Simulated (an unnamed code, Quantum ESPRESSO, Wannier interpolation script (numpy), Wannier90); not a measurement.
# Si2Mo in the unnamed code and in Quantum ESPRESSO with Wannier90, part 2 of 2

The same cell of Si2Mo goes through two programs. Which numbers are robust?

unnamed code, and Quantum ESPRESSO with Wannier90; PBE, plane waves, spinors with spin–orbit coupling; Wannier interpolation.

So far. Step 4 (Berry-phase sums): On the meshes from coarse to fine the spin Hall component z:xy at 300 K reads -84, -80 and -80 (hbar/e) S/cm. The last step changes it by under 1 %, so at the Fermi energy the sum has settled for this model. Step 5 (The state with spin–orbit coupling, Quantum ESPRESSO): The run, held to time reversal, converged; its Fermi energy lies at 16.04 eV on this program's zero.

The database entry behind the starting cell is an old determination (1927), so it need not match the best structure at ambient conditions.

### Step 9. Sums over the zone

Level of this step: Wannier interpolation of PBE plane-wave DFT on spinors with spin-orbit coupling, PseudoDojo norm-conserving fully relativistic potentials; rigid bands, intrinsic parts (Wannier interpolation script (numpy)).

The same sums are made on Wannier90's model.

A script takes Wannier90's subspace and gauge as they are, with no iterations of its own, and reads the exact spin matrices. Pairs of states closer than 0.02 eV are damped in the spin and orbital sums (the key broadening serves the optics alone). Meshes are rounded to multiples of the Wannier mesh, and the results are averaged over the point group, which imposes its zeros and equalities. 

The input, berry.in:

```
seed = w
model = wannier90
reduce_mesh = true
fermi_energy = 16.03773
temperature = 300
threads = 4
electrons = 14
meshes = 24 24 24  54 54 54  78 78 78
outer_window = 2.43 46.07
frozen_window = 2.43 19.04
broadening = 0.05
```

The run is started by

```console
python berry.py berry.in
```

The program printed:

```text
Wannier interpolation of Berry-phase quantities

 bands 70, functions 34, k-points 216 (6 6 6), neighbours 10
 states in the outer window: 56 to 68; frozen: 14 to 20
 subspace: Omega_I = 33.6905 A^2 [...]; least singular value of the projections 1.17e-01; [...]; share on the trial orbitals 0.9261
 total spread 42.6244 A^2
   n      centre (A)                     spread (A^2)
   1   -0.0001   -0.0007    4.4729     0.9068
   2   -0.0004    0.0002    4.4747     0.9029
   3    0.3936   -0.4070    5.5746     1.0220
   4    0.3982   -0.4029    5.5751     1.0235
   5    0.5013   -0.2651    2.2862     1.0256
   6   -0.5522   -0.1284    2.2869     1.0221
[...]
sums are averaged over 32 operations of the point group (16 with time reversal)
 Fermi level of the model for 14 electrons at 300 K: 16.0952 eV (+58 meV from the typed one)
 model ready after 22 s

 anomalous Hall conductivity at the Fermi level (S/cm)
   mesh            T = 0: yz          zx          xy    |  T: yz          zx          xy       seconds   points summed
   24   24   24          0.0         0.0         0.0  |         0.0         0.0         0.0      18.2     13824
   54   54   54          0.0         0.0         0.0  |         0.0         0.0         0.0      21.1     16200
   78   78   78          0.0         0.0         0.0  |         0.0         0.0         0.0      56.9     42336
 mesh 24 24 24: spin Hall z:xy x:yz y:zx     -82.8       0.0      -9.6; orbital    1980.5    2472.0    2707.3; Nernst   0.000   0.000   0.000
 mesh 54 54 54: spin Hall z:xy x:yz y:zx     -79.4       0.4      -5.9; orbital    1976.4    2472.4    2711.2; Nernst   0.000   0.000   0.000
 mesh 78 78 78: spin Hall z:xy x:yz y:zx     -79.0       0.5      -5.9; orbital    1976.1    2472.3    2711.7; Nernst   0.000   0.000   0.000
 largest part removed by the averaging on the shifted mesh 24 24 24 (noise of model and mesh): ahc 1, shc 3, ohc 11

 at the Fermi level, T = 300 K: states below 14.000, density of states 0.258 /eV a cell
[...]
plasma energies xx yy zz (eV):    2.294    2.294    2.873
[...]
spin Hall conductivity ((hbar/e) S/cm); rows current, columns field
   x         0.0        0.0        0.0
             0.0        0.0        0.5
             0.0        5.9        0.0
   y         0.0        0.0       -0.5
             0.0        0.0        0.0
            -5.9        0.0        0.0
   z         0.0      -79.0        0.0
            79.0        0.0        0.0
             0.0        0.0        0.0
 orbital (atom-centred) Hall conductivity ((hbar/e) S/cm); rows current, columns field
   x         0.0        0.0        0.0
             0.0        0.0     2472.3
             0.0    -2711.7        0.0
   y         0.0        0.0    -2472.3
             0.0        0.0        0.0
          2711.7        0.0        0.0
   z         0.0     1976.1        0.0
         -1976.1        0.0        0.0
             0.0        0.0        0.0
[...]
done after 118 s
```

Run time: 2 min. Hardware: 4 threads of Intel Xeon at 2.70GHz, shared host; peak memory 0.82 GiB; 6.7 min of CPU time.

Counting electrons on the dense mesh moves the Fermi energy by +58 meV from the typed one; the mesh and smearing of the self-consistent run and the miss of the model all enter. All sums of the script use the moved value.

The model follows the run's bands within 1.5 eV of the Fermi energy to 8 meV r.m.s. and 33 meV at worst, inside the 50 and 400 meV that were set as limits.

On the meshes from coarse to fine the spin Hall component z:xy at 300 K reads -83, -79 and -79 (hbar/e) S/cm. The last step changes it by under 1 %, so at the Fermi energy the sum has settled for this model.

### Step 10. The two chains compared

Potentials: norm-conserving in the unnamed code, norm-conserving in Quantum ESPRESSO (the same PseudoDojo files). Cutoffs 870 and 925.2 eV, self-consistent meshes 9×9×9 and 9×9×9, smearing 0.05 and 0.05 eV.

```
                                              quantity  unnamed  Quantum ESPRESSO
                spin Hall conductivity ((hbar/e) S/cm)      -80               -79
miss along the path near the Fermi energy, r.m.s. (eV)  0.01572             0.008
```

The runs together, line x:yz. Table of spin Hall conductivity, x:yz by shift of the Fermi energy, zero at the neutral filling; values in (hbar/e) S/cm:

```
shift of the Fermi energy (eV)  unnamed  Quantum ESPRESSO
                         -1.50    -130              -129
                         -1.40    -162              -154
                         -1.30    -152              -139
                         -1.20    -122              -112
                         -1.10   -95.5             -92.7
                         -1.00   -78.2             -79.1
                         -0.90     -66             -69.8
                         -0.80   -56.8             -62.4
                         -0.65   -25.3             -30.9
                         -0.55   -11.6             -11.7
                         -0.45   -14.6             -12.9
                         -0.35   -10.8              -8.7
                         -0.25    -7.4              -6.1
                         -0.15    -3.9              -3.7
                         -0.05    -0.4                -1
                          0.00     1.3               0.5
                          0.05       3               2.1
                          0.15     6.8               5.7
                          0.25    10.7              10.5
                          0.35    17.2              16.5
                          0.45    27.2              25.7
                          0.55    35.8                36
                          0.65    29.7              30.7
                          0.80     5.7               7.8
                          0.90   -41.6             -34.2
                          1.00   -43.3             -27.8
                          1.10   -31.3             -21.8
                          1.20   -21.6             -20.4
                          1.30   -21.6             -19.5
                          1.40   -20.1             -17.7
                          1.50   -17.5             -15.9
```

### Step 11. By hand

The volume an atom is 13.42 Å³, and its cube root, d = 2.38 Å, serves as a length scale. One conductance quantum over that length gives (e²/h)/d = 3.874×10⁻⁵ S / 2.38×10⁻⁸ cm = 1628 S/cm. The computed -79 (ħ/e) × S/cm is -0.05 of that. For a sample with a resistivity of 50 μΩ cm (σ = 2×10⁴ S/cm, a value assumed for the example) the spin Hall angle, θ = (2e/ħ) σ_s/σ, would be 2 × -79/20000 = -0.79 %; authors who leave out the factor 2 quote half of that.

### Step 12. Summary of results

```json
{
  "spin Hall conductivity, the unnamed code": "-80 (hbar/e) S/cm",
  "spin Hall conductivity, Quantum ESPRESSO": "-79 (hbar/e) S/cm"
}
```

**Reading.** The spin Hall conductivities, -80 and -79, differ by 1.2 % of the larger. Over the scan the two curves (x:yz) lie furthest apart at a shift of 1.00 eV (-43.3 against -27.8), which is 9.6 % of the larger curve's peak. Both models are summed by one script on like meshes, so this tests the states and the Wannier functions, not the sum. The spin operators differ too: projected for the unnamed code, exact for Quantum ESPRESSO. The orbital Hall values in the logs, 1635 and 1976, rest on different operators (the key l_leaves_out is set in one alone) and can't be compared. Only the intrinsic part is computed; wherever there are carriers, scattering adds side-jump and skew parts of either sign.

[Logs and program files are shortened in this print: banners, set-up blocks, solver, clock and traceback lines can be left out without a mark of their own.]

[Logs are printed without paths, hosts, clocks, repeated set-up lines and the standing remarks that a program may print on its own settings, such as how far it seeks lower states.]

[Hosts, paths, dates, database ids (printed as entryN), source tags and the programs' standing remarks are cut or masked in the printed files.]

[Where a cell is said to come from a database of computed structures, the database is the Materials Project.]

[Lattice constants of own cells that a recipe calls measured were typed without a cited source.]

[This study's Quantum ESPRESSO runs used version 7.5.]
